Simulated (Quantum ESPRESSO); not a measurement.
## GaAs: pressure against volume, fitted and tested on a withheld row

System: GaAs, 1 Ga and 1 As in the cell, space group F-43m. From the study “GaAs (F-43m): a worked LO-TO splitting”.

Method: DFT LDA, scalar-relativistic, plane waves, GBRV ultrasoft pseudopotentials (Quantum ESPRESSO 7.5). Settings shared by all rows: cutoff 50 Ry, 8×8×8 k-mesh, fixed occupations, SCF threshold 1.00e-12 Ry.

Each row is one run; the cell is scaled evenly and the fractional positions agree within 0.0002.

Computed values, one withheld (times on 4 MPI ranks of Arm Neoverse V2, shared host):

```
volume (Å³/atom)  pressure (GPa)  time
          20.744           5.301  12 s
          21.406           2.414  12 s
          22.068          -0.022  12 s
           22.73               ?  13 s
          23.392          -3.811  14 s
```

**Question.** What pressure should the row at volume = 22.73 Å³/atom hold? Fit a suitable law to the other rows.

**Law.** The bulk modulus is B = −dP/d ln V, and it changes with volume, so the pressure is fitted as a parabola in u = ln(V/22.068). In symbols, P = c0 + c1 u + c2 u², with pressure in GPa.

**Fit.** Least squares on 4 rows gives c0 = -0.029546, c1 = -75.1691 and c2 = 176.633.

| volume (Å³/atom) | u | computed | fit | computed − fit |
| --- | --- | --- | --- | --- |
| 20.744 | -0.061872 | 5.301 | 5.2974 | 0.0036 |
| 21.406 | -0.030457 | 2.414 | 2.4238 | -0.0098 |
| 22.068 | 0 | -0.022 | -0.0295 | 0.0075 |
| 23.392 | 0.058265 | -3.811 | -3.8097 | -0.0013 |

At V = 22.068, where u = 0, the slope gives B = −dP/d ln V = 75.2 GPa. The fit crosses zero pressure at u = -3.9e-4, V = 22.06 Å³/atom.

**Prediction.** At volume = 22.73 Å³/atom, u = 0.029557, so the law predicts -2.0970 GPa. The computed value is -2.077 GPa, 0.0200 above the prediction (1.0 % of it). The row lies between fitted rows, so this is an interpolation.

[Host names and launcher messages were left out of these logs when they were recorded.]

[Logs are printed without paths, hosts, clocks, repeated set-up lines and the standing remarks that a program may print on its own settings, such as how far it seeks lower states.]

[Hosts, paths, dates, database ids (printed as entryN), source tags and the programs' standing remarks are cut or masked in the printed files.]
